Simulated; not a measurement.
# Angle-resolved view of bilayer C3N4, part 3 of 4

Wanted: the bands by layer, the work function or ionisation potential, and valence spectra of bilayer C3N4.

DFT, LDA, plane-wave PAW, default files, scalar-relativistic.

So far, gap on the k-mesh (eV): step 2 (the crystal that the slab is cut from) 0.665.

### 4. Bands by layer

This is the main run. States are solved along the surface zone's path and weighed by where they lie along the normal, since photoemission sees the top layers.

input.yaml reads:

```yaml
crystal:
  lattice:
    - [7.0473945722, -3.0e-10, 0.0]
    - [-3.5236972859, 6.1032227302, 0.0]
    - [0.0, 0.0, 18.619417]
  atoms:
    - { symbol: "N", position: [0.0, 0.0, 0.5857570472] }
    - { symbol: "N", position: [0.3287890908, 0.9987302963, 0.5874684021] }
    - { symbol: "N", position: [0.0012697037, 0.3300587945, 0.5874684021] }
    - { symbol: "N", position: [0.6699412055, 0.6712109092, 0.5874684021] }
    - { symbol: "N", position: [0.0012697037, 0.6712109092, 0.5874684021] }
    - { symbol: "N", position: [0.3287890908, 0.3300587945, 0.5874684021] }
    - { symbol: "N", position: [0.6699412055, 0.9987302963, 0.5874684021] }
    - { symbol: "N", position: [0.6666666667, 0.3333333333, 0.5872443489] }
    - { symbol: C, position: [0.1133145002, 0.8866854998, 0.5868814634] }
    - { symbol: C, position: [0.1133145002, 0.2266290004, 0.5868814634] }
    - { symbol: C, position: [0.7733709996, 0.8866854998, 0.5868814634] }
    - { symbol: C, position: [0.7853327653, 0.5706655305, 0.5873772799] }
    - { symbol: C, position: [0.4293344695, 0.2146672347, 0.5873772799] }
    - { symbol: C, position: [0.7853327653, 0.2146672347, 0.5873772799] }
    - { symbol: "N", position: [0.0, 0.0, 0.4142429528] }
    - { symbol: "N", position: [0.3287890908, 0.9987302963, 0.4125315979] }
    - { symbol: "N", position: [0.0012697037, 0.3300587945, 0.4125315979] }
    - { symbol: "N", position: [0.6699412055, 0.6712109092, 0.4125315979] }
    - { symbol: "N", position: [0.0012697037, 0.6712109092, 0.4125315979] }
    - { symbol: "N", position: [0.3287890908, 0.3300587945, 0.4125315979] }
    - { symbol: "N", position: [0.6699412055, 0.9987302963, 0.4125315979] }
    - { symbol: "N", position: [0.6666666667, 0.3333333333, 0.4127556511] }
    - { symbol: C, position: [0.1133145002, 0.8866854998, 0.4131185366] }
    - { symbol: C, position: [0.1133145002, 0.2266290004, 0.4131185366] }
    - { symbol: C, position: [0.7733709996, 0.8866854998, 0.4131185366] }
    - { symbol: C, position: [0.7853327653, 0.5706655305, 0.4126227201] }
    - { symbol: C, position: [0.4293344695, 0.2146672347, 0.4126227201] }
    - { symbol: C, position: [0.7853327653, 0.2146672347, 0.4126227201] }
kpoints:
  mp_grid: { grid: [3, 3, 1] }
scf:
  occupations: { method: fermi_dirac, width: 0.02 }
  n_extra_bands: 20
hamiltonian:
  xc: lda
  pseudopotentials: { kind: paw }
output:
  forces: true
  write_potential: true
  volumetric_format: []
  dos:
    projected:
      site_lists:
        layer_1: [0, 1, 12, 13, 10, 11, 9, 8, 6, 7, 3, 2, 5, 4]
        layer_2: [15, 14, 21, 20, 27, 26, 25, 24, 23, 22, 17, 16, 19, 18]
    de: 0.05
    e_range: [-30, 12]
    method: { smearing: { sigma: 0.12, scheme: gaussian } }
  eigenstates:
    kpoints:
      - [0.33333333, 0.33333333, 0.0]
      - [0.3125, 0.3125, 0.0]
      - [0.29166667, 0.29166667, 0.0]
      - [0.27083333, 0.27083333, 0.0]
      - [0.25, 0.25, 0.0]
      - [0.22916667, 0.22916667, 0.0]
      # [... 30 more points ...]
      - [0.375, 0.25, 0.0]
      - [0.35416667, 0.29166667, 0.0]
    e_range: [-8.0, 6.0]
    unfold:
      supercell_matrix: [[1, 0, 0], [0, 1, 0], [0, 0, 1]]
      layers:
        axis: 3
        edges: [0.197774, 0.455882, 0.543251, 0.543351, 0.802296]
```

Run with:

```sh
$ dft run input.yaml --threads 4 --pin off --max-ram 14336MiB --backend cpu --events-out ev --progress --plain --runs-dir out
```

Numbers of over 12 decimals in the logs are rounded to 6 here.

The log of the run:

```text
[...]
Crystal: 28 atoms, lattice volume = 800.855 Å³
Basis set: ecut = 420 eV, 15741 PW (Γ)
Bands: 84, of which v1, the nominal top of the filled ones, is band 64 counted from 1 (63 counted from 0)
Symmetry: 12 space group operations
[...]
k-points: 3 of 9 (time reversal used)
[...]
SCF iter   1: F=—  HF=-8890.939198 eV  |F-HF|=—  |Δ(HF+E_count)|=         —  Δρ=1.10e-2  dr2=1.23e0  ethr=1.77e-3  ⟨swp⟩=15.3  Hψ=1725  notcnv=0  defer=18
[...]
SCF iter   9: F=-8890.597041 eV  HF=-8890.597041 eV  |F-HF|=9.03e-9  |Δ(HF+E_count)|=   6.69e-8  Δρ=1.78e-6  dr2=2.12e-8  ethr=7.81e-11  ⟨swp⟩=26.0  Hψ=2224  notcnv=0
SCF 1 converged in 9 iterations: F = -8890.597041 eV  dr2 = 2.12e-8
[...]
NSCF: frozen V_eff on 38 k-points
[...]
SCF converged after 9 iterations
Free energy (F): -8890.597041 eV
[...]
Internal energy: -8890.597040 eV  (E = F + TS)
E sigma→0 (E₀):  -8890.597041 eV
Entropy (-TS):   -0.000000 eV (-0.000 meV/atom)
Fermi energy:    -1.232561 eV
[...]
--- Forces (eV/Å), atoms counted from 1 ---
  atom   1  N     -0.00000000     0.00000000     0.04326337
  atom   2  N     -0.00450049     0.00100106     0.04053382
  atom   3  N      0.00138330    -0.00439807     0.04053382
  atom   4  N      0.00311719     0.00339701     0.04053382
  atom   5  N     -0.00311719     0.00339701     0.04053382
  atom   6  N     -0.00138330    -0.00439807     0.04053382
  atom   7  N      0.00450049     0.00100106     0.04053382
  atom   8  N     -0.00000000     0.00000000     0.03801805
  atom   9  C     -0.06525835     0.03767692     0.03997225
  atom  10  C     -0.00000000    -0.07535385     0.03997225
  atom  11  C      0.06525835     0.03767692     0.03997225
  atom  12  C      0.00000000     0.09992239     0.03950801
  atom  13  C     -0.08653533    -0.04996120     0.03950801
  atom  14  C      0.08653533    -0.04996120     0.03950801
  atom  15  N     -0.00000000     0.00000000    -0.04326337
  atom  16  N     -0.00450049     0.00100106    -0.04053382
  atom  17  N      0.00138330    -0.00439807    -0.04053382
  atom  18  N      0.00311719     0.00339701    -0.04053382
  atom  19  N     -0.00311719     0.00339701    -0.04053382
  atom  20  N     -0.00138330    -0.00439807    -0.04053382
  atom  21  N      0.00450049     0.00100106    -0.04053382
  atom  22  N     -0.00000000     0.00000000    -0.03801805
  atom  23  C     -0.06525835     0.03767692    -0.03997225
  atom  24  C     -0.00000000    -0.07535385    -0.03997225
  atom  25  C      0.06525835     0.03767692    -0.03997225
  atom  26  C      0.00000000     0.09992239    -0.03950801
  atom  27  C     -0.08653533    -0.04996120    -0.03950801
  atom  28  C      0.08653533    -0.04996120    -0.03950801
  max |Σ_I F_I| component: 3.05e-16 eV/Å
--- Band table (eV) ---
  k-point 0: bands = [... 60 lower, -2.2280, -2.2280, -1.5872, -1.5065, 0.0980, 0.0980, 0.7477, 0.7477, ... 16 higher]
  k-point 1: bands = [... 60 lower, -2.6911, -2.5610, -1.6879, -1.6082, -0.6734, -0.0016, 0.1808, 0.7481, ... 16 higher]
  k-point 2: bands = [... 60 lower, -2.6670, -2.5446, -1.9038, -1.8182, -0.9458, -0.2909, -0.2821, 0.4821, ... 16 higher]
```

Run time: 2.2 min. Hardware: 4 threads of Arm Neoverse V1, shared host; peak memory 2.6 GiB; 8.6 min of CPU time.

Numbers from this step:

- free energy: -8890.5970 eV
- share of occupied states in no projected shell: 0.0084 of the occupied states in the window

A(k,E), total over k along the path and E. Zero: valence-band maximum.

Values in eV⁻¹, 12 rows by 16 columns, each cell a mean:
```
5.4 5.3 4.9 4.3 3.7 2.8 2.8 2.7 3.0 4.2 4.7 5.2 5.2 5.2 5.1 5.4
2.0 1.8 2.4 2.5 2.6 2.8 2.9 2.9 2.8 2.6 2.6 2.0 2.0 1.9 1.9 2.0
1.4 1.3 1.0 1.0 1.0 1.3 1.5 1.4 1.1 1.0 1.1 1.1 1.0 1.0 1.1 1.4
1.2 1.6 2.0 2.9 3.1 3.6 3.7 3.7 3.5 3.4 3.1 2.4 2.4 2.3 1.6 1.2
2.5 2.5 2.3 1.4 1.2 0.9 0.6 0.7 1.0 1.2 1.4 1.8 1.8 2.0 2.5 2.5
2.0 1.8 1.9 1.8 2.1 2.3 2.6 2.5 2.2 2.0 1.9 1.8 1.8 1.8 1.8 2.0
4.8 4.7 4.7 5.1 5.0 4.4 4.1 4.1 4.9 5.0 4.9 4.6 4.1 4.5 4.1 4.8
3.8 3.4 2.6 1.9 1.5 1.2 1.3 1.3 1.3 1.6 2.0 2.9 3.3 3.0 3.6 3.8
3.3 3.4 4.5 4.7 5.2 5.4 5.1 5.2 5.4 5.1 4.9 4.5 4.5 4.0 3.4 3.3
5.0 5.0 4.8 4.5 3.8 3.7 3.7 3.8 3.6 3.9 4.5 4.5 4.9 5.2 5.0 5.0
1.9 1.9 1.8 2.3 2.6 2.4 2.5 2.4 2.5 2.7 2.1 1.9 1.6 1.8 1.9 1.9
1.9 1.7 2.3 3.5 4.6 6.4 6.1 6.2 6.0 3.5 3.5 3.5 3.1 2.8 1.8 1.9
```
Columns: k along the path (Å⁻¹) from 0 to 1.41; rows upwards: E (eV) from -7.43 to 5.97.

A(k,E), top over k along the path and E. Zero: valence-band maximum.

Values in eV⁻¹, 12 rows by 16 columns, each cell a mean:
```
2.2 2.0 1.8 1.6 1.3 1.0 1.0 1.0 1.1 1.5 1.7 1.9 1.9 1.9 2.0 2.2
0.8 0.7 1.0 1.0 1.1 1.2 1.2 1.2 1.2 1.1 1.1 0.8 0.8 0.7 0.8 0.8
0.6 0.6 0.5 0.5 0.4 0.6 0.6 0.6 0.5 0.4 0.5 0.5 0.5 0.5 0.5 0.6
0.6 0.7 0.9 1.3 1.4 1.6 1.7 1.7 1.6 1.5 1.4 1.1 1.1 1.0 0.7 0.6
1.1 1.1 1.0 0.6 0.5 0.4 0.3 0.3 0.5 0.5 0.6 0.8 0.8 0.9 1.1 1.1
1.0 0.9 0.9 0.9 1.0 1.1 1.3 1.2 1.1 1.0 0.9 0.9 0.9 0.9 0.9 1.0
2.3 2.2 2.2 2.4 2.4 2.1 2.0 2.0 2.4 2.4 2.4 2.2 2.0 2.2 2.0 2.3
1.8 1.6 1.2 0.9 0.7 0.6 0.6 0.6 0.6 0.8 0.9 1.3 1.5 1.4 1.7 1.8
1.6 1.6 2.1 2.3 2.5 2.6 2.4 2.4 2.5 2.4 2.3 2.2 2.1 1.9 1.6 1.6
2.3 2.3 2.2 2.0 1.7 1.7 1.7 1.7 1.7 1.8 2.1 2.1 2.3 2.4 2.3 2.3
0.9 0.8 0.8 1.0 1.2 1.1 1.1 1.1 1.1 1.2 0.9 0.8 0.7 0.8 0.8 0.9
0.8 0.7 1.0 1.6 2.1 3.0 2.8 2.9 2.8 1.6 1.6 1.6 1.5 1.3 0.8 0.8
```
Columns: k along the path (Å⁻¹) from 0 to 1.41; rows upwards: E (eV) from -7.43 to 5.97.

A(k,E), middle over k along the path and E. Zero: valence-band maximum.

Ten even steps from '0' (0.01 eV⁻¹) to '9' (0.63 eV⁻¹), each cell a mean:
```
555666663100000026665565565555
767677766755555666788667665667
998874333355555433335778988999
000013444445554344442000000000
111111100011111000000000011111
233233322334444322222222223232
112112234444434445554444431111
445555556555555566454444444544
433333210000000001323323333334
000000000000000000000000000000
000000000000000000000000000000
112222333333332333332211111111
333434332222222222333454443333
432221111111111111121222222334
334343323322222232333444433433
222333333332223333334333333222
544433333333333333333455555555
677788878787778778786566777676
443211222211111222222111112344
222354554344443336555544443222
011123446899999974434444321110
554333212455555431222322233455
```
Columns: k along the path (Å⁻¹) from 0 to 1.41; rows upwards: E (eV) from -7.43 to 5.97.

Peaks of A(k,E) at the labelled points: for each region the eleven nearest the zero at most, each over 6 % of that point's highest, and the highest may be left out; weight and spread sum the levels within three half widths or 0.3 eV, so near peaks share levels. Peaks of the spectral function, the first 40 of 99 rows:

```csv
point,weight on,E (eV),A (1/eV),weight near the peak,rms spread of levels (eV)
K,total,-1.99,10.63,3,0.107
K,total,-1.77,8.518,4,0.142
K,total,-1.67,8.375,4,0.213
K,total,-1.37,7.296,3,0.207
K,total,-1.17,7.757,3,0.137
K,total,-1.05,7.606,2,0.061
K,total,-0.39,8.215,2,0.043
K,total,-0.33,8.144,2,0.043
K,total,0.55,6.422,1,0
K,total,1.21,12.58,2,0.004
K,total,1.99,6.432,1,0
K,top,-1.99,4.814,1.388,0.109
K,top,-1.77,4.118,1.879,0.142
K,top,-1.67,4.086,1.885,0.21
K,top,-1.37,3.462,1.453,0.208
K,top,-1.17,3.781,1.447,0.136
K,top,-1.05,3.686,0.974,0.061
K,top,-0.39,4.015,0.981,0.043
K,top,-0.33,3.997,0.981,0.043
K,top,0.55,2.766,0.43,0
K,top,1.21,5.563,0.885,0.004
K,top,1.99,2.978,0.463,0
K,middle,-2.59,0.815,0.144,0.087
K,middle,-1.97,1.09,0.229,0.074
K,middle,-1.77,0.289,0.248,0.104
K,middle,-1.37,0.381,0.096,0.165
K,middle,-1.17,0.199,0.109,0.147
K,middle,-1.05,0.24,0.054,0.06
K,middle,-0.39,0.189,0.04,0.042
K,middle,0.55,0.904,0.142,0
K,middle,1.21,1.481,0.234,0.004
K,middle,1.99,0.486,0.075,0
K,middle,2.69,0.771,0.123,0
Γ,total,-2.51,6.467,1,0
Γ,total,-1.41,6.461,1,0
Γ,total,-0.91,9.479,5,0.074
Γ,total,-0.81,17.05,5,0.074
Γ,total,-0.73,16.45,5,0.074
Γ,total,-0.07,8.388,2,0.04
Γ,total,-0.01,8.43,2,0.04
```

The DOS has structure finer than the step of the table below, so its rows give means over 1 eV, whole bins alone (the curve runs from -25.1 to 6.45 eV). Peaks (eV: height): total -11.2: 21.9, -10.6: 17.7, -4.8: 18.5, -1.3: 22.4; N 2p -11.2: 11.1, -4.8: 11.9, -3.4: 12.6, -1.3: 18.6; C 2p -11.2: 8.35, -10.6: 6.99, -8.1: 6.81, -6.0: 6.44; N 2s -23.1: 5.90, -20.8: 6.32, -18.7: 6.72, -17.8: 7.06; C 2s -23.1: 4.78, -21.6: 3.36, -20.8: 4.89, -14.2: 3.15.

DOS against E, zero at the valence-band maximum; means over each step; values in states/eV/cell:

```csv
E (eV),total,N 2p,C 2p,N 2s,C 2s
-24,0.00212,1.3e-4,1.4e-4,9.9e-4,8.3e-4
-23,4.00,0.308,0.383,1.79,1.46
-22,2.72,0.296,0.323,1.16,0.909
-21,5.58,0.885,0.912,2.09,1.62
-20,2.87,0.387,0.638,1.16,0.647
-19,5.85,0.674,1.47,2.49,1.15
-18,6.91,0.522,2.44,3.17,0.711
-17,4.05,0.188,1.87,1.94,0.0145
-16,0.0199,9.3e-4,0.00903,0.00982,0
-15,0.615,0.317,0.131,0.0232,0.134
-14,6.70,3.30,1.37,0.424,1.51
-13,3.82,1.78,0.877,0.396,0.723
-12,1.76,0.858,0.521,0.120,0.233
-11,9.51,4.84,3.69,0.501,0.347
-10,5.82,2.94,2.13,0.253,0.410
-9,6.04,3.09,2.63,0.0758,0.142
-8,8.08,4.27,3.45,0.101,0.148
-7,7.65,4.00,3.51,0.0344,0.0150
-6,3.91,2.02,1.85,0.00107,4.2e-4
-5,8.61,5.40,2.27,0.839,0.0252
-4,7.02,4.27,2.30,0.377,0.0140
-3,8.52,7.00,0.202,1.15,0.0324
-2,4.84,4.40,0.115,0.253,0.00995
-1,9.22,7.68,0.135,1.22,0.0357
0,4.04,3.30,0.146,0.507,0.0268
1,3.31,1.20,2.03,5.3e-4,1.7e-4
2,5.98,2.61,3.17,6.2e-4,1.6e-4
3,2.57,1.13,1.37,3.3e-4,3.0e-4
4,2.15,0.139,0.164,0.0526,0.123
5,9.54,2.66,2.52,0.0799,0.125
```

This run's widths, added to any smearing of the DOS itself: Gaussian 0.35 eV, Lorentzian 0.1 eV plus 0.08 an eV of depth. The intensity by binding energy, zero at the valence-band maximum; values in % of the maximum within 13 eV:

```csv
binding energy (eV),21.2 eV,100 eV,1486.7 eV,5414.7 eV
-1,2.14,2.17,2.22,2.23
0,42.1,42.2,42.3,42.3
1,76.6,76.7,77.3,77.3
2,48.6,43.0,25.9,21.5
3,63.2,60.8,56.4,55.3
4,58.7,47.0,32.8,29.5
5,63.2,52.7,42.9,40.7
6,44.9,31.3,13.1,8.75
7,59.0,40.8,15.9,9.97
8,64.7,46.5,22.5,16.6
9,50.4,37.6,21.1,17.0
10,46.8,39.1,30.9,28.5
11,44.6,43.2,36.2,34.2
12,-,25.3,29.1,29.5
13,-,26.8,38.0,39.8
14,-,31.3,45.9,48.1
15,-,16.7,29.5,32.2
16,-,14.7,37.4,43.0
17,-,27.9,82.0,95.8
18,-,38.4,116,135
19,-,36.9,111,129
20,-,30.4,90.6,105
21,-,29.8,89.8,104
22,-,22.6,70.5,81.4
23,-,18.5,59.2,68.4
24,-,10.1,32.1,37.1
25,-,4.89,15.1,17.4
```

Maxima picked by a test of local sharpness, so broad peaks and shoulders can be missing; peaks within 0.45 eV of a curve's cut are left out. Valence peaks, by row:

```csv
photon energy (eV),binding energy (eV),height (% of the maximum within 13 eV),main shell,its share (%)
21.2,10.48,51.47,N 2p,59.26
21.2,8.126,66.39,N 2p,58.18
21.2,7.176,61.47,N 2p,57.67
21.2,5.976,45.26,N 2p,57.79
21.2,4.676,76.11,N 2p,72.04
21.2,3.376,77.02,N 2p,90.11
21.2,1.226,100,N 2p,97.66
21.2,0.176,55.68,N 2p,97.59
100,18.48,41.01,N 2s,57.73
100,13.98,31.42,N 2p,50.17
100,12.63,28.63,N 2p,51.88
100,10.68,44.9,N 2p,61.83
100,8.126,47.81,N 2p,67.51
100,7.176,42.76,N 2p,69.04
100,5.976,31.62,N 2p,68.87
100,4.676,64.57,N 2p,70.19
100,3.326,77.29,N 2p,74.91
100,1.226,100,N 2p,80.53
100,0.176,55.44,N 2p,80.86
1487,20.68,91.55,N 2s,72.01
1487,18.48,123.4,N 2s,81.02
1487,14.03,46.01,C 2s,47.33
1487,12.73,39.23,N 2s,47.35
1487,10.83,36.61,N 2s,49.38
1487,8.176,23.36,N 2p,38.63
1487,4.726,55.97,N 2s,71.8
1487,3.326,85.28,N 2s,78.57
1487,1.226,100,N 2s,75.76
1487,0.176,54.44,N 2s,74.34
5415,20.68,105.6,N 2s,74.81
5415,18.48,143.4,N 2s,83.52
5415,14.03,48.23,C 2s,49.19
5415,12.73,40.98,N 2s,54.3
5415,10.88,34.43,N 2s,63.09
5415,4.726,54.17,N 2s,88.88
5415,3.326,87.37,N 2s,91.88
5415,1.176,100,N 2s,91
5415,0.176,54.07,N 2s,89.67
```

From the valence-band maximum. The planar mean, electrostatic potential by z:

```csv
z (Å),"planar mean, electrostatic potential (eV)"
0.0,4.88
0.5,4.88
1.0,4.88
1.5,4.88
2.0,4.88
2.5,4.88
3.0,4.88
3.5,4.88
4.0,4.88
4.5,4.88
5.0,4.88
5.5,4.86
6.0,4.75
6.5,4.03
7.0,-0.476
7.5,-19.0
8.0,-14.6
8.5,1.64
9.0,4.34
9.5,4.51
10.0,2.75
10.5,-9.58
11.0,-21.6
11.5,-4.21
12.0,3.55
12.5,4.68
13.0,4.85
13.5,4.88
14.0,4.88
14.5,4.88
15.0,4.88
15.5,4.88
16.0,4.88
16.5,4.88
17.0,4.88
17.5,4.88
18.0,4.88
```

The intensity has structure finer than the step of the table below, so its rows give means over 1 eV, whole bins alone (the curve runs from -25.1 to 1.45 eV). Peaks (eV: height): N K -8.2: 49.9, -3.3: 82.7, -1.3: 99.9; N K, E along x -10.7: 62.7, -3.4: 87.7, -1.2: 99.1; N K, E along y -10.7: 62.7, -3.4: 87.7, -1.2: 99.1; N K, E along z -4.5: 110, -2.0: 135; C K -17.9: 50.4, -8.2: 100.0, -4.6: 76.4.

Shapes are the site's partial DOS without matrix elements, which overweights lines from ligand s bands. Intensity against emission energy less the core level's binding energy, zero at the valence-band maximum; means over each step; 7 of 8 lines; values in % of the unpolarised maximum:

```csv
emission energy less the core level's binding energy (eV),N K,"N K, E along x","N K, E along y","N K, E along z",C K,"C K, E along x","C K, E along y"
-24,1.79,2.58,2.58,0.191,5.51,8.07,8.07
-23,2.96,4.32,4.32,0.220,9.14,13.5,13.5
-22,4.42,6.51,6.51,0.247,13.6,20.1,20.1
-21,6.34,9.37,9.37,0.280,20.3,30.2,30.2
-20,6.83,10.1,10.1,0.319,26.9,40.0,40.0
-19,7.25,10.7,10.7,0.370,39.0,58.2,58.2
-18,6.57,9.63,9.63,0.437,49.4,73.7,73.7
-17,5.12,7.42,7.42,0.523,42.4,63.1,63.1
-16,5.71,8.24,8.24,0.644,23.4,34.4,34.4
-15,12.7,18.7,18.7,0.820,20.6,30.1,30.1
-14,23.1,34.2,34.2,1.09,29.7,43.5,43.5
-13,23.2,34.0,34.0,1.55,32.3,46.9,46.9
-12,25.9,37.6,37.6,2.44,42.6,61.5,61.5
-11,40.1,57.6,57.6,4.97,74.2,106,106
-10,40.0,51.5,51.5,16.9,75.5,94.4,94.4
-9,41.3,42.5,42.5,39.0,82.5,80.5,80.5
-8,48.7,46.6,46.6,52.9,97.6,87.9,87.9
-7,42.3,30.4,30.4,66.2,87.6,55.3,55.3
-6,35.1,13.9,13.9,77.6,67.1,15.1,15.1
-5,55.7,35.1,35.1,96.8,69.3,10.3,10.3
-4,67.4,53.5,53.5,95.0,62.1,8.00,8.00
-3,74.4,66.9,66.9,89.4,20.3,6.43,6.43
-2,69.9,40.0,40.0,130,8.12,4.72,4.72
-1,84.5,88.6,88.6,76.3,6.36,6.64,6.64
0,40.2,55.6,55.6,9.47,3.51,3.73,3.73
```

Window up to 6.4 eV. Shell moments, by row:

```csv
element,shell,occupied states an atom,centre of occupied part (eV),rms width of occupied part (eV),centre up to the window's top (eV),rms width up to the window's top (eV)
N,2s,1.256,-15.13,7.232,-14.8,7.616
N,2p,3.918,-6.663,5.11,-5.395,5.87
C,2s,0.8598,-17.55,4.645,-16.67,6.312
C,2p,2.773,-10.82,5.208,-7.385,7.596
```

The spectra weight each projected shell by its atomic cross section (Dirac–Hartree–Slater) and angular factor, for unpolarised light with the analyser at 54.7° from the beam. Broadening, on top of any smearing of the DOS itself: a Gaussian of 0.35 eV and a Lorentzian of 0.1 eV plus 0.08 times the binding energy (full widths), Fermi edge at 77 K. Each atom is damped by exp[−depth/(λ cos θ)], θ = 45° from the normal, λ from the universal curve. Curves are cut 10 eV under the photon energy, above any shell that the free atom's threshold puts out of reach, or at the lower edge of the window: 11.2 eV at 21.2 eV, 25.1 eV at 100 eV, 25.1 eV at 1486.7 eV and 25.1 eV at 5414.7 eV. Dipole terms alone, which is rough above 3 keV; no background, satellites or final-state effects.

How the area divides among the shells (%):

```csv
shell,21.2 eV,100 eV,1486.7 eV,5414.7 eV
N 2s,0.0,23.4,68.5,76.8
N 2p,72.9,53.8,10.4,3.2
C 2s,0.3,9.4,19.1,19.4
C 2p,26.8,13.5,2.0,0.6
```

[end of part 3 of 4]

[Logs are printed without paths, hosts, clocks, repeated set-up lines and the standing remarks that a program may print on its own settings, such as how far it seeks lower states.]

[Hosts, paths, dates, database ids (printed as entryN), source tags and the programs' standing remarks are cut or masked in the printed files.]

[Maps of the electrostatic potential energy from the program leave out the sawtooth potential of an applied field or a dipole correction, so their vacuum need not be flat; work functions include it.]
